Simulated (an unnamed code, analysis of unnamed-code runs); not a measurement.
# A hop of Na in Na3BrO (Pm-3m), charge 0, part 2 of 2

Aim: the barrier of one jump in Na3BrO (Pm-3m) at charge 0: V_Na hop (4.5 Å). The model is a cell of 60 host atoms with 1 Na taken out; Na is the atom that moves.

unnamed code; plane-wave PAW DFT, PBEsol; nudged elastic band between two relaxed defect structures.

So far, barrier forward (eV): step 4 (nudged elastic band, charge 0, PBEsol) 1.22; step 6 (barrier from single points, PBEsol, denser k-mesh) 1.21.

**8. Single point at the top of the path, HSE06**

The same for the top of the band.

This step: plane-wave PAW DFT, HSE06; single point of a defect supercell on a structure of the PBEsol path.

The input, q0_M1.top.hse06/input.yaml:

```yaml
crystal:
  lattice:
    - [9.08406471, 4.54203236, 0.0]
    - [-9.08406471, 9.08406471, 0.0]
    - [0.0, 0.0, 9.08406471]
  atoms:
    - { symbol: Na, position: [0.15975762, 0.16954933, 0.27913779] }
    - { symbol: Na, position: [0.49208598, -0.0043993, 0.241036] }
    - { symbol: Na, position: [0.83250926, 0.33376143, 0.24277266] }
[... 9 atom lines left out ...]
    - { symbol: O, position: [-0.00427635, 0.25119746, 0.23215541] }
[... 1 atom line left out ...]
    - { symbol: O, position: [0.66932312, 0.41599203, 0.22775343] }
[... 2 atom lines left out ...]
    - { symbol: Na, position: [0.83312188, 0.33328536, 0.87835578] }
[... 1 atom line left out ...]
    - { symbol: Na, position: [0.50744327, 0.24862402, 0.72952723] }
    - { symbol: Na, position: [0.82828929, 0.08590835, 0.73630232] }
    - { symbol: Na, position: [-0.1471002, 0.32335167, 0.5960518] }
[... 3 atom lines left out ...]
    - { symbol: Br, position: [0.64422033, 0.14605578, 0.48672721] }
    - { symbol: O, position: [-0.01906268, 0.25870231, 0.76230362] }
[... 1 atom line left out ...]
    - { symbol: O, position: [0.68758752, 0.40671267, 0.76171091] }
[... 20 atom lines left out ...]
    - { symbol: Na, position: [0.84161022, 0.57640008, 0.72748935] }
[... 3 atom lines left out ...]
    - { symbol: Br, position: [0.02236145, 0.52045122, 0.48630525] }
[... 4 atom lines left out ...]
    - { symbol: O, position: [0.66537965, 0.91652188, 0.74695704] }
basis:
  ecutwfc: 420
  xc_grid: 2
hamiltonian:
  xc: hse06
kpoints:
  mp_grid: { grid: [1, 1, 1], shift: [0.25, 0.25, 0.25] }
magnetization:
  spin_polarized: true
  initial_magnetization: 1
  spin_locking: { lock_magnetization: hard }
scf:
  occupations: { method: fixed }
  max_iter: 100
output:
  forces: true
  eigenvalues: true
checkpoint:
  write: "../q0_M1.top.hse06.run"
  compress: false
  write_wavefunctions: false
  write_every: 100000
```

Command:

```bash
$ dft run input.yaml --threads 32 --pin off --max-ram 84787MiB --backend cuda --events-out ev --progress --plain --runs-dir out --max-vram 78GiB
```

The job ended after 12 min (1 × NVIDIA GB200 with 32 threads of Arm Neoverse V2, shared host; peak memory 2.5 GiB).

Residual by cycle:

cycle, log10 residual and a bar from the least value:
```
        1       -2.0 #####################
        4       -1.7 ######################
        8       -0.9 ##########################
       11       -7.3 
       14       -7.1 
       17       -1.0 #########################
       21       -0.5 ###########################
       24       -0.4 ############################
       27       -1.2 ########################
       30       -1.9 #####################
       34        0.2 ##############################
       37        0.0 #############################
```

The run was cut off at its time limit.

After 37 cycles the residual stands at 0.94.

**9. Single point at the start point, r2SCAN**

Three single points with a meta-GGA, at its higher cutoff of 500 eV, show what it does to the barrier on the path found. The start is shown; top and end are run alike.

This step: plane-wave PAW DFT, r2SCAN; single point of a defect supercell on a structure of the PBEsol path.

The input, q0_M1.start.r2scan/input.yaml:

```yaml
crystal:
  lattice:
    - [9.08406471, 4.54203236, 0.0]
    - [-9.08406471, 9.08406471, 0.0]
    - [0.0, 0.0, 9.08406471]
  atoms:
    - { symbol: Na, position: [0.16658499, 0.16734329, 0.2439064] }
    - { symbol: Na, position: [0.50032402, 0.00031066, 0.25045045] }
    - { symbol: Na, position: [0.83157421, 0.33426336, 0.26907573] }
[... 9 atom lines left out ...]
    - { symbol: O, position: [-0.00169969, 0.25012341, 0.25063776] }
[... 1 atom line left out ...]
    - { symbol: O, position: [0.66675582, 0.41638032, 0.23791587] }
[... 2 atom lines left out ...]
    - { symbol: Na, position: [0.83118125, 0.33394454, 0.73056809] }
[... 1 atom line left out ...]
    - { symbol: Na, position: [0.5017985, 0.25154845, 0.72882232] }
[... 1 atom line left out ...]
    - { symbol: Na, position: [0.00592614, 0.24707054, 0.4998667] }
[... 3 atom lines left out ...]
    - { symbol: Br, position: [0.66682891, 0.16084974, 0.49967622] }
    - { symbol: O, position: [-0.0016864, 0.25019598, 0.7491848] }
[... 1 atom line left out ...]
    - { symbol: O, position: [0.6667766, 0.41625077, 0.76223246] }
[... 5 atom lines left out ...]
    - { symbol: Na, position: [0.83175135, 0.58109853, 0.2712543] }
[... 14 atom lines left out ...]
    - { symbol: Na, position: [0.83171681, 0.5809861, 0.72978174] }
[... 3 atom lines left out ...]
    - { symbol: Br, position: [0.00724501, 0.50199973, 0.5000898] }
[... 4 atom lines left out ...]
    - { symbol: O, position: [0.66680446, 0.91628922, 0.75037722] }
basis:
  ecutwfc: 500
  xc_grid: 2
hamiltonian:
  xc: r2scan
kpoints:
  mp_grid: { grid: [1, 1, 1], shift: [0.25, 0.25, 0.25] }
magnetization:
  spin_polarized: true
  initial_magnetization: 1
  spin_locking: { lock_magnetization: hard }
scf:
  occupations: { method: fixed }
  max_iter: 100
output:
  forces: true
  eigenvalues: true
checkpoint:
  write: "../q0_M1.start.r2scan.run"
  compress: false
  write_wavefunctions: false
  write_every: 100000
```

Wall time 2.3 s (1 × NVIDIA GB200 with 32 threads); peak memory 1.7 GiB; 6.2 s of CPU time.

Read from the output:

```
free energy                           : -92498.1858 eV
total moment                          : 1 μB
integral of the absolute spin density : 1.160 μB
spin contamination                    : 0.01031
```

**10. Barrier from single points, r2SCAN**

Analysis of the runs above: barrier from r2SCAN single points on the PBEsol path.

It gives:

| Item | Value |
| --- | --- |
| barrier forward | 1.319 eV |
| barrier backward | 1.319 eV |
| end less start | 5.28e-4 eV |

This gives 1.319 eV against the band's 1.216 eV.

**11. Single point at the top of the path, PBEsol**

A single point at the top of the band gives the levels near the gap and the populations there.

This step: plane-wave PAW DFT, PBEsol; single point of a defect supercell on a structure of the PBEsol path.

The input, q0_M1.top.probe/input.yaml:

```yaml
crystal:
  lattice:
    - [9.08406471, 4.54203236, 0.0]
    - [-9.08406471, 9.08406471, 0.0]
    - [0.0, 0.0, 9.08406471]
  atoms:
    - { symbol: Na, position: [0.15975762, 0.16954933, 0.27913779] }
    - { symbol: Na, position: [0.49208598, -0.0043993, 0.241036] }
    - { symbol: Na, position: [0.83250926, 0.33376143, 0.24277266] }
[... 9 atom lines left out ...]
    - { symbol: O, position: [-0.00427635, 0.25119746, 0.23215541] }
[... 1 atom line left out ...]
    - { symbol: O, position: [0.66932312, 0.41599203, 0.22775343] }
[... 2 atom lines left out ...]
    - { symbol: Na, position: [0.83312188, 0.33328536, 0.87835578] }
[... 1 atom line left out ...]
    - { symbol: Na, position: [0.50744327, 0.24862402, 0.72952723] }
    - { symbol: Na, position: [0.82828929, 0.08590835, 0.73630232] }
    - { symbol: Na, position: [-0.1471002, 0.32335167, 0.5960518] }
[... 3 atom lines left out ...]
    - { symbol: Br, position: [0.64422033, 0.14605578, 0.48672721] }
    - { symbol: O, position: [-0.01906268, 0.25870231, 0.76230362] }
[... 1 atom line left out ...]
    - { symbol: O, position: [0.68758752, 0.40671267, 0.76171091] }
[... 20 atom lines left out ...]
    - { symbol: Na, position: [0.84161022, 0.57640008, 0.72748935] }
[... 3 atom lines left out ...]
    - { symbol: Br, position: [0.02236145, 0.52045122, 0.48630525] }
[... 4 atom lines left out ...]
    - { symbol: O, position: [0.66537965, 0.91652188, 0.74695704] }
basis:
  ecutwfc: 420
  xc_grid: 2
hamiltonian:
  xc: pbesol
kpoints:
  mp_grid: { grid: [1, 1, 1], shift: [0.25, 0.25, 0.25] }
magnetization:
  spin_polarized: true
  initial_magnetization: 1
  spin_locking: { lock_magnetization: hard }
scf:
  occupations: { method: fixed }
  max_iter: 100
output:
  forces: true
  eigenvalues: true
  eigenstates: { localisation: true }
  populations: true
  write_density: true
  write_potential: true
  volumetric_format: npy
  elf: true
checkpoint:
  write: "../q0_M1.top.probe.run"
  compress: false
  write_wavefunctions: false
  write_every: 100000
```

It took 3.2 s on 1 × NVIDIA GB200 with 32 threads; peak memory 1.6 GiB; 14 s of CPU time.

This step gave:

- free energy: -91271.7157 eV
- total moment: 1 μB
- integral of the absolute spin density: 1.143 μB
- spin contamination: 0.003067

States next to the filling edge at the first k-point, on the run's own zero (eigenstates.tsv). The participation number counts the atoms that a state is spread over, of 59; bands count from 0.

| spin | band | energy (eV) | occupation | participation | largest share on | share |
| --- | --- | --- | --- | --- | --- | --- |
| down | 229 | 3.254 | 1.00 | 9.6 | O42 | 0.23 |
| down | 230 | 3.260 | 1.00 | 10.1 | O14 | 0.18 |
| down | 231 | 3.269 | 1.00 | 10.2 | O14 | 0.20 |
| down | 232 | 3.300 | 1.00 | 13.2 | O43 | 0.12 |
| down | 233 | 3.323 | 1.00 | 11.3 | O42 | 0.17 |
| down | 234 | 3.353 | 1.00 | 5.6 | O13 | 0.34 |
| down | 235 | 3.361 | 0.00 | 10.0 | O15 | 0.21 |
| down | 236 | 6.224 | 0.00 | 57.2 | Na50 | 0.02 |
| down | 237 | 6.762 | 0.00 | 56.7 | Br41 | 0.02 |
| down | 238 | 7.176 | 0.00 | 55.4 | Na3 | 0.03 |
| down | 239 | 7.495 | 0.00 | 54.5 | Na22 | 0.03 |
| up | 230 | 3.193 | 1.00 | 10.5 | O44 | 0.18 |
| up | 231 | 3.201 | 1.00 | 7.4 | O42 | 0.30 |
| up | 232 | 3.211 | 1.00 | 11.4 | O42 | 0.17 |
| up | 233 | 3.236 | 1.00 | 9.0 | O14 | 0.20 |
| up | 234 | 3.238 | 1.00 | 11.3 | O43 | 0.15 |
| up | 235 | 3.281 | 1.00 | 8.6 | O42 | 0.23 |
| up | 236 | 6.216 | 0.00 | 57.1 | Na22 | 0.02 |
| up | 237 | 6.751 | 0.00 | 56.6 | Br41 | 0.02 |
| up | 238 | 7.166 | 0.00 | 55.3 | Na3 | 0.03 |
| up | 239 | 7.468 | 0.00 | 53.9 | Na22 | 0.03 |
| up | 240 | 7.850 | 0.00 | 51.7 | Na3 | 0.04 |

Under PBEsol at one point at (¼, ¼, ¼), the highest filled state is spin down, spread over 6 of 59 atoms, and the lowest empty one, 0.01 eV above it, is spin down, spread over 10 of 59 atoms.

The largest moments in the atoms' spheres: O15 0.21, O13 0.17, O29 0.12, O27 0.05, O57 0.05, O43 0.05 μB.

**12. Results**

```
barrier forward                                   : 1.22 eV (in doubt, see below)
barrier backward                                  : 1.22 eV
end less start                                    : 0.00 eV
hop length                                        : 4.69 Å
band iterations, as the log counts them           : 24
barrier from single points, PBEsol, denser k-mesh : 1.21 eV (in doubt, see below)
barrier from single points, r2SCAN                : 1.32 eV (in doubt, see below)
```

What this shows: The top of the band lies 1.22 eV above the start and 1.22 eV above the end, which are alike in energy and neighbours. In at least one step between neighbouring images a covalent bond changes partner or an atom goes far. The images sample such a step coarsely, so the top may lie higher. Across functionals on this path (PBEsol 1.216 and r2SCAN 1.319 eV) the forward values spread by 0.103 eV. The order of the top as a saddle was not checked for all atoms, so a bent path could be lower. What this leaves open: one k-point off the zone centre stands for the whole zone; PBEsol makes the gap too small and tends to spread out bound carriers.

[Logs are printed without paths, hosts, clocks, repeated set-up lines and the standing remarks that a program may print on its own settings, such as how far it seeks lower states.]

[Hosts, paths, dates, database ids (printed as entryN), source tags and the programs' standing remarks are cut or masked in the printed files.]
